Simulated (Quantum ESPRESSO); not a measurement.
# AlN: band edges against volume, part 2 of 3

How do the gap and the masses of AlN follow its volume? The cell was relaxed beforehand at this level; its volume lies 0.3 % over that of the starting entry.

Quantum ESPRESSO 7.5; DFT PBEsol, scalar-relativistic, plane waves, GBRV ultrasoft pseudopotentials.

So far, gap (eV): step 4 (band edges, V/V0 = 1) 4.07; step 6 (cell volume -2.0 %) 4.24; step 8 (cell volume +2.0 %) 3.91.

The database entry behind the starting cell differs from later determinations by our own check (inner coordinate u about 0.002 short), so it need not match the best structure at ambient conditions.

### Step 9. Cell, V/V0 = 0.96

The cell differs from the one that the last finished run ended in (a 3.134 → 3.073 Å, b 3.134 → 3.073 Å, c 5.025 → 4.921 Å).

Input file relax.in:

```
&control
   calculation = 'vc-relax'
   prefix = 'x'
   outdir = './tmp'
   pseudo_dir = './pseudo'
   tprnfor = .true.
   tstress = .true.
   forc_conv_thr = 1.5d-04
   etot_conv_thr = 1.0d-06
   nstep = 40
/
&system
   ibrav = 0
   nat = 4
   ntyp = 2
   ecutwfc = 45.0
   ecutrho = 270.0
   occupations = 'smearing'
   smearing = 'gaussian'
   degauss = 0.001
/
&electrons
   conv_thr = 1.0d-10
   mixing_beta = 0.7
   electron_maxstep = 100
/
&ions
/
&cell
   press_conv_thr = 0.1
   cell_dofree = 'shape'
/
ATOMIC_SPECIES
 Al     26.9815  Al.upf
 N      14.0070  N.upf
CELL_PARAMETERS angstrom
     3.072955680    0.000000000    0.000000000
    -1.536477840    2.661257684    0.000000000
     0.000000000    0.000000000    4.920830703
ATOMIC_POSITIONS crystal
 Al     0.333333333   0.666666667  -0.000911580
 Al     0.666666667   0.333333333   0.499088420
 N      0.333333333   0.666666667   0.380911580
 N      0.666666667   0.333333333   0.880911580
K_POINTS automatic
 6 6 4 0 0 0
```

Launch:

```bash
> OMP_NUM_THREADS=1 mpirun -n 8 pw.x -nk 8 -in relax.in > relax.out
```

Log:

```text
[banner, memory and clock lines left out]
Program PWSCF v.7.5

     Message from routine setup:
     using ibrav=0 with symmetry is DISCOURAGED, use correct ibrav instead

     G-vector sticks info

     bravais-lattice index     =            0
     lattice parameter (alat)  =       5.8070  a.u.
     unit-cell volume          =     271.5678 (a.u.)^3
     number of atoms/cell      =            4
     number of atomic types    =            2
[...]
atom    4 type  2   force =    -0.00000000   -0.00000000    0.00001259

     Total force =     0.000025     Total SCF correction =     0.000000

     Computing stress (Cartesian axis) and pressure

          total   stress  (Ry/bohr**3)                   (kbar)     P=       88.90
[...]
-0.00000000   0.00060409  -0.00000000           -0.00       88.87       -0.00
  -0.00000000  -0.00000000   0.00060477           -0.00       -0.00       88.96

     XML data file, charge density, pseudopotentials, collected wavefunctions
[key lines of the parts left out:]
!    total energy              =     -53.93944414 Ry
the Fermi energy is     8.6833 ev
convergence has been achieved in  15 iterations
```

Wall time 10 s (8 MPI ranks of Arm Neoverse N1, shared host); peak memory 0.18 GiB; 80 s of CPU time.

The steps of the relaxation:

```
step  energy less that of the first step (eV)  largest force (eV/Å)  volume (Å³)
   1                                   0.0000                0.0162        40.24
   2                                  -0.0001                0.0218        40.24
   3                                  -0.0002                0.0150        40.24
   4                                  -0.0002                0.0021        40.24
   5                                  -0.0002                0.0003        40.24
   6                                  -0.0002                0.0003        40.24
```

```
conventional cell, symmetrised  before  after  change
                         a (Å)   3.073  3.076  +0.1 %
                         b (Å)   3.073  3.076  +0.1 %
                         c (Å)   4.921  4.911  -0.2 %
              volume (Å³/atom)   10.06  10.06  +0.0 %
```

The relaxed structure:

```xyz
4
Lattice="3.0761 0.0000 0.0000 -1.5381 2.6640 0.0000 0.0000 0.0000 4.9108" Properties=species:S:1:pos:R:3 pbc="T T T"
Al    0.0000    1.7760   -0.0066
Al    1.5381    0.8880    2.4487
N     0.0000    1.7760    1.8727
N     1.5381    0.8880    4.3281
```

The pressure is 8.89 GPa.

The cell grew by 0.0 % in volume.

### Step 10. Band edges, V/V0 = 0.96

Input file bands.in:

```
&control
  verbosity = 'high'
   calculation = 'bands'
   prefix = 'x'
   outdir = './tmp'
   pseudo_dir = './pseudo'
/
&system
  nbnd = 18
   ibrav = 0
   nat = 4
   ntyp = 2
   ecutwfc = 45.0
   ecutrho = 270.0
   occupations = 'smearing'
   smearing = 'gaussian'
   degauss = 0.001
/
&electrons
  diago_full_acc = .true.
  diago_thr_init = 1.0d-9
   conv_thr = 1.0d-10
   mixing_beta = 0.7
   electron_maxstep = 100
/
ATOMIC_SPECIES
 Al     26.9815  Al.upf
 N      14.0070  N.upf
CELL_PARAMETERS angstrom
     3.076102364    0.000000000    0.000000000
    -1.538051182    2.663982792    0.000000000
     0.000000000    0.000000000    4.910768372
ATOMIC_POSITIONS crystal
 Al     0.333333333   0.666666667  -0.001350983
 Al     0.666666667   0.333333333   0.498649017
 N      0.333333333   0.666666667   0.381350983
 N      0.666666667   0.333333333   0.881350983
K_POINTS crystal
 106
   0.000000000  0.000000000  0.000000000 1
   0.003916615 -0.001958308  0.000000000 1
   0.000000000  0.003391888  0.000000000 1
   0.000000000  0.000000000  0.006252584 1
   0.002769465  0.001013695  0.000000000 1
   0.002769465 -0.003783160  0.000000000 1
   0.002769465 -0.001384733  0.004421245 1
   0.002769465 -0.001384733 -0.004421245 1
      [... 98 more points cut here ...]
```

Launch:

```bash
> OMP_NUM_THREADS=1 mpirun -n 8 pw.x -nk 8 -in bands.in > bands.out
```

Log:

```text
[banner, memory and clock lines left out]
Program PWSCF v.7.5

     Atomic positions and unit cell read from directory:
     ./tmp/x.save/
     Atomic positions from file used, from input discarded

     Message from routine setup:
     using ibrav=0 with symmetry is DISCOURAGED, use correct ibrav instead

     G-vector sticks info

     bravais-lattice index     =            0
     lattice parameter (alat)  =       5.8070  a.u.
     unit-cell volume          =     271.5678 (a.u.)^3
     number of atoms/cell      =            4
     number of atomic types    =            2
[...]
-8.0136  -5.6663   1.1684   6.5227   6.5232   7.2148   7.2156   7.4731
[...]
22.0102  22.0206

          k = 0.0000 0.0039-0.0000 (  1387 PWs)   bands (ev):

[...]
22.0102  22.0206

          k =-0.0000-0.0000 0.0039 (  1387 PWs)   bands (ev):

[...]
22.0223  22.0223

     [... levels at further points cut ...]
          k = 0.0085-0.0085-0.0085 (  1387 PWs)   bands (ev):

    -8.0115  -5.6672   1.1727   6.5167   6.5216   7.2079   7.2151   7.4681
    11.8943  14.2594  18.2475  18.6343  18.6509  20.7041  20.7107  20.7377
    21.9469  22.0158

     XML data file, pseudopotentials, collected wavefunctions
```

It took 5.2 s on 8 MPI ranks; peak memory 0.18 GiB; 41 s of CPU time.

Principal masses from central differences at 0.008 and 0.03 1/Å; none where several bands meet, where no mass tensor could be fitted or where the gap at the point is too small for a parabola; 0.04 and 0.08 1/Å away from Γ, extrapolated to zero step, since the plane-wave count jumps with k. Band extrema:

```
      band  point  k1  k2  k3  valleys in the zone  degeneracy  E - E_VBM (eV)  direct gap there (eV)  m1 (m_e)  m2 (m_e)  m3 (m_e)  DOS mass of one valley (m_e)  conductivity mass (m_e)  non-parabolicity (1/eV)
conduction      Γ   0   0   0                    1           1            4.41                   4.41     0.305     0.316     0.316                         0.312                    0.312                        -
   valence      Γ   0   0   0                    1           1               0                   4.41     0.251      4.21      4.21                          1.64                    0.672                        -
```

The gap is 4.410 eV, +336 meV against the first member of the series.

### Step 11. Cell, V/V0 = 1.04

The cell differs from the one that the last finished run ended in (a 3.076 → 3.156 Å, b 3.076 → 3.156 Å, c 4.911 → 5.054 Å).

relax.in: that of step 9 with these lines changed.

```diff
@@ -36,5 +36,5 @@
 CELL_PARAMETERS angstrom
-     3.072955680    0.000000000    0.000000000
-    -1.536477840    2.661257684    0.000000000
-     0.000000000    0.000000000    4.920830703
+     3.156048477    0.000000000    0.000000000
+    -1.578024239    2.733218157    0.000000000
+     0.000000000    0.000000000    5.053890086
 ATOMIC_POSITIONS crystal
```

Launch:

```bash
> OMP_NUM_THREADS=1 mpirun -n 8 pw.x -nk 8 -in relax.in > relax.out
```

Log:

```text
[banner, memory and clock lines left out]
Program PWSCF v.7.5

     Message from routine setup:
     using ibrav=0 with symmetry is DISCOURAGED, use correct ibrav instead

     G-vector sticks info

     bravais-lattice index     =            0
     lattice parameter (alat)  =       5.9641  a.u.
     unit-cell volume          =     294.1984 (a.u.)^3
     number of atoms/cell      =            4
     number of atomic types    =            2
[...]
atom    4 type  2   force =    -0.00000000   -0.00000000   -0.00002320

     Total force =     0.000046     Total SCF correction =     0.000000

     Computing stress (Cartesian axis) and pressure

          total   stress  (Ry/bohr**3)                   (kbar)     P=      -73.16
[...]
-0.00000000  -0.00049698   0.00000000           -0.00      -73.11        0.00
  -0.00000000  -0.00000000  -0.00049799           -0.00       -0.00      -73.26

     XML data file, charge density, pseudopotentials, collected wavefunctions
[key lines of the parts left out:]
!    total energy              =     -53.93991109 Ry
the Fermi energy is     7.7014 ev
convergence has been achieved in  16 iterations
```

It took 12 s on 8 MPI ranks; peak memory 0.18 GiB; 91 s of CPU time.

The pressure is -7.32 GPa.

### Step 12. Band edges, V/V0 = 1.04

Input file bands.in:

```
&control
  verbosity = 'high'
   calculation = 'bands'
   prefix = 'x'
   outdir = './tmp'
   pseudo_dir = './pseudo'
/
&system
  nbnd = 18
   ibrav = 0
   nat = 4
   ntyp = 2
   ecutwfc = 45.0
   ecutrho = 270.0
   occupations = 'smearing'
   smearing = 'gaussian'
   degauss = 0.001
/
&electrons
  diago_full_acc = .true.
  diago_thr_init = 1.0d-9
   conv_thr = 1.0d-10
   mixing_beta = 0.7
   electron_maxstep = 100
/
ATOMIC_SPECIES
 Al     26.9815  Al.upf
 N      14.0070  N.upf
CELL_PARAMETERS angstrom
     3.153577711    0.000000000    0.000000000
    -1.576788856    2.731078411    0.000000000
     0.000000000    0.000000000    5.061812434
ATOMIC_POSITIONS crystal
 Al     0.333333333   0.666666667  -0.000593740
 Al     0.666666667   0.333333333   0.499406260
 N      0.333333333   0.666666667   0.380593740
 N      0.666666667   0.333333333   0.880593740
K_POINTS crystal
 106
   0.000000000  0.000000000  0.000000000 1
   0.004015260 -0.002007630  0.000000000 1
   0.000000000  0.003477317  0.000000000 1
   0.000000000  0.000000000  0.006444900 1
   0.002839217  0.001039226  0.000000000 1
   0.002839217 -0.003878443  0.000000000 1
   0.002839217 -0.001419609  0.004557232 1
   0.002839217 -0.001419609 -0.004557232 1
      [... 98 more points cut here ...]
```

Launch:

```bash
> OMP_NUM_THREADS=1 mpirun -n 8 pw.x -nk 8 -in bands.in > bands.out
```

Log:

```text
[banner, memory and clock lines left out]
Program PWSCF v.7.5

     Atomic positions and unit cell read from directory:
     ./tmp/x.save/
     Atomic positions from file used, from input discarded

     Message from routine setup:
     using ibrav=0 with symmetry is DISCOURAGED, use correct ibrav instead

     G-vector sticks info

     bravais-lattice index     =            0
     lattice parameter (alat)  =       5.9641  a.u.
     unit-cell volume          =     294.1984 (a.u.)^3
     number of atoms/cell      =            4
     number of atomic types    =            2
[...]
-8.3629  -6.2946   0.6720   5.7457   5.7462   6.3998   6.4006   6.5827
[...]
20.6286  20.6377

          k = 0.0000 0.0040 0.0000 (  1485 PWs)   bands (ev):

[...]
20.6286  20.6377

          k = 0.0000 0.0000 0.0040 (  1485 PWs)   bands (ev):

[...]
20.6393  20.6393

     [... levels at further points cut ...]
          k = 0.0087-0.0087-0.0087 (  1483 PWs)   bands (ev):

    -8.3609  -6.2953   0.6762   5.7396   5.7447   6.3921   6.4001   6.5774
    10.3491  12.7773  16.7183  17.2738  17.2894  19.0106  19.1487  19.1558
    20.5692  20.6334

     XML data file, pseudopotentials, collected wavefunctions
```

Run time: 5.8 s. Hardware: 8 MPI ranks; peak memory 0.18 GiB.

Principal masses from central differences at 0.008 and 0.03 1/Å; none where several bands meet, where no mass tensor could be fitted or where the gap at the point is too small for a parabola; 0.04 and 0.08 1/Å away from Γ, extrapolated to zero step, since the plane-wave count jumps with k. Band extrema:

```
      band  point  k1  k2  k3  valleys in the zone  degeneracy  E - E_VBM (eV)  direct gap there (eV)  m1 (m_e)  m2 (m_e)  m3 (m_e)  DOS mass of one valley (m_e)  conductivity mass (m_e)  non-parabolicity (1/eV)
conduction      Γ   0   0   0                    1           1           3.754                  3.754     0.269     0.283     0.283                         0.279                    0.278                        -
   valence      Γ   0   0   0                    1           1               0                  3.754     0.231      4.66      4.68                          1.71                     0.63                        -
```

The gap is 3.754 eV, -320 meV against the first member of the series.

### Step 13. Cell, V/V0 = 0.94

The cell differs from the one that the last finished run ended in (a 3.154 → 3.051 Å, b 3.154 → 3.051 Å, c 5.062 → 4.886 Å).

relax.in: that of step 11 with these lines changed.

```diff
@@ -36,5 +36,5 @@
 CELL_PARAMETERS angstrom
-     3.156048477    0.000000000    0.000000000
-    -1.578024239    2.733218157    0.000000000
-     0.000000000    0.000000000    5.053890086
+     3.051465776    0.000000000    0.000000000
+    -1.525732888    2.642646881    0.000000000
+     0.000000000    0.000000000    4.886418173
 ATOMIC_POSITIONS crystal
```

Launch:

```bash
> OMP_NUM_THREADS=1 mpirun -n 8 pw.x -nk 8 -in relax.in > relax.out
```

Log:

```text
[banner, memory and clock lines left out]
Program PWSCF v.7.5

     Message from routine setup:
     using ibrav=0 with symmetry is DISCOURAGED, use correct ibrav instead

     G-vector sticks info

     bravais-lattice index     =            0
     lattice parameter (alat)  =       5.7664  a.u.
     unit-cell volume          =     265.9101 (a.u.)^3
     number of atoms/cell      =            4
     number of atomic types    =            2
[...]
atom    4 type  2   force =    -0.00000000   -0.00000000    0.00001658

     Total force =     0.000033     Total SCF correction =     0.000000

     Computing stress (Cartesian axis) and pressure

          total   stress  (Ry/bohr**3)                   (kbar)     P=      140.33
[...]
0.00000000   0.00095364  -0.00000000            0.00      140.29       -0.00
  -0.00000000  -0.00000000   0.00095457           -0.00       -0.00      140.42

     XML data file, charge density, pseudopotentials, collected wavefunctions
[key lines of the parts left out:]
!    total energy              =     -53.93503190 Ry
the Fermi energy is     8.9463 ev
convergence has been achieved in  14 iterations
```

Run time: 10 s. Hardware: 8 MPI ranks; peak memory 0.18 GiB; 81 s of CPU time.

The pressure is 14.03 GPa.

### Step 14. Band edges, V/V0 = 0.94

Input file bands.in:

```
&control
  verbosity = 'high'
   calculation = 'bands'
   prefix = 'x'
   outdir = './tmp'
   pseudo_dir = './pseudo'
/
&system
  nbnd = 18
   ibrav = 0
   nat = 4
   ntyp = 2
   ecutwfc = 45.0
   ecutrho = 270.0
   occupations = 'smearing'
   smearing = 'gaussian'
   degauss = 0.001
/
&electrons
  diago_full_acc = .true.
  diago_thr_init = 1.0d-9
   conv_thr = 1.0d-10
   mixing_beta = 0.7
   electron_maxstep = 100
/
ATOMIC_SPECIES
 Al     26.9815  Al.upf
 N      14.0070  N.upf
CELL_PARAMETERS angstrom
     3.056547618    0.000000000    0.000000000
    -1.528273809    2.647047885    0.000000000
     0.000000000    0.000000000    4.870183280
ATOMIC_POSITIONS crystal
 Al     0.333333333   0.666666667  -0.001635697
 Al     0.666666667   0.333333333   0.498364303
 N      0.333333333   0.666666667   0.381635697
 N      0.666666667   0.333333333   0.881635697
K_POINTS crystal
 106
   0.000000000  0.000000000  0.000000000 1
   0.003891717 -0.001945859  0.000000000 1
   0.000000000  0.003370326  0.000000000 1
   0.000000000  0.000000000  0.006200910 1
   0.002751860  0.001007251  0.000000000 1
   0.002751860 -0.003759110  0.000000000 1
   0.002751860 -0.001375930  0.004384705 1
   0.002751860 -0.001375930 -0.004384705 1
      [... 98 more points cut here ...]
```

Launch:

```bash
> OMP_NUM_THREADS=1 mpirun -n 8 pw.x -nk 8 -in bands.in > bands.out
```

Log:

```text
[banner, memory and clock lines left out]
Program PWSCF v.7.5

     Atomic positions and unit cell read from directory:
     ./tmp/x.save/
     Atomic positions from file used, from input discarded

     Message from routine setup:
     using ibrav=0 with symmetry is DISCOURAGED, use correct ibrav instead

     G-vector sticks info

     bravais-lattice index     =            0
     lattice parameter (alat)  =       5.7664  a.u.
     unit-cell volume          =     265.9101 (a.u.)^3
     number of atoms/cell      =            4
     number of atomic types    =            2
[...]
-7.9174  -5.4902   1.3069   6.7331   6.7336   7.4366   7.4374   7.7224
[...]
22.3861  22.3968

          k = 0.0000 0.0039-0.0000 (  1387 PWs)   bands (ev):

[...]
22.3861  22.3968

          k = 0.0000 0.0000 0.0039 (  1387 PWs)   bands (ev):

[...]
22.3985  22.3985

     [... levels at further points cut ...]
          k = 0.0084-0.0084-0.0084 (  1387 PWs)   bands (ev):

    -7.9153  -5.4911   1.3113   6.7271   6.7320   7.4299   7.4370   7.7175
    12.3166  14.6597  18.6691  18.9972  19.0141  21.1237  21.1303  21.2135
    22.3225  22.3918

     XML data file, pseudopotentials, collected wavefunctions
```

The job ended after 5.2 s (8 MPI ranks; peak memory 0.18 GiB; 41 s of CPU time).

Principal masses from central differences at 0.008 and 0.03 1/Å; none where several bands meet, where no mass tensor could be fitted or where the gap at the point is too small for a parabola; 0.04 and 0.08 1/Å away from Γ, extrapolated to zero step, since the plane-wave count jumps with k. Band extrema:

```
      band  point  k1  k2  k3  valleys in the zone  degeneracy  E - E_VBM (eV)  direct gap there (eV)  m1 (m_e)  m2 (m_e)  m3 (m_e)  DOS mass of one valley (m_e)  conductivity mass (m_e)  non-parabolicity (1/eV)
conduction      Γ   0   0   0                    1           1           4.583                  4.583     0.316     0.324     0.324                         0.321                    0.321                        -
   valence      Γ   0   0   0                    1           1               0                  4.583     0.256       4.1       4.1                          1.62                    0.682                        -
```

The gap is 4.583 eV, +509 meV against the first member of the series.

### Step 15. Cell, V/V0 = 1.06

The cell differs from the one that the last finished run ended in (a 3.057 → 3.176 Å, b 3.057 → 3.176 Å, c 4.870 → 5.086 Å).

relax.in: that of step 13 with these lines changed.

```diff
@@ -36,5 +36,5 @@
 CELL_PARAMETERS angstrom
-     3.051465776    0.000000000    0.000000000
-    -1.525732888    2.642646881    0.000000000
-     0.000000000    0.000000000    4.886418173
+     3.176151239    0.000000000    0.000000000
+    -1.588075619    2.750627659    0.000000000
+     0.000000000    0.000000000    5.086081337
 ATOMIC_POSITIONS crystal
```

Launch:

```bash
> OMP_NUM_THREADS=1 mpirun -n 8 pw.x -nk 8 -in relax.in > relax.out
```

Log:

```text
[banner, memory and clock lines left out]
Program PWSCF v.7.5

     Message from routine setup:
     using ibrav=0 with symmetry is DISCOURAGED, use correct ibrav instead

     G-vector sticks info

     bravais-lattice index     =            0
     lattice parameter (alat)  =       6.0021  a.u.
     unit-cell volume          =     299.8561 (a.u.)^3
     number of atoms/cell      =            4
     number of atomic types    =            2
[...]
Total force =     0.000001     Total SCF correction =     0.000000
     SCF correction compared to forces is large: reduce conv_thr to get better values

     Computing stress (Cartesian axis) and pressure

          total   stress  (Ry/bohr**3)                   (kbar)     P=     -104.69
[...]
0.00000000  -0.00071157   0.00000000            0.00     -104.68        0.00
  -0.00000000  -0.00000000  -0.00071183           -0.00       -0.00     -104.71

     XML data file, charge density, pseudopotentials, collected wavefunctions
[key lines of the parts left out:]
!    total energy              =     -53.93649689 Ry
the Fermi energy is     7.4726 ev
convergence has been achieved in  15 iterations
```

Run time: 13 s. Hardware: 8 MPI ranks; peak memory 0.2 GiB; 1.7 min of CPU time.

The pressure is -10.47 GPa.

(Continued in part 3 of 3.)

[Launcher and loader lines and one remark on files are left out of these logs.]

[Logs are printed without paths, hosts, clocks, repeated set-up lines and the standing remarks that a program may print on its own settings, such as how far it seeks lower states.]

[Hosts, paths, dates, database ids (printed as entryN), source tags and the programs' standing remarks are cut or masked in the printed files.]
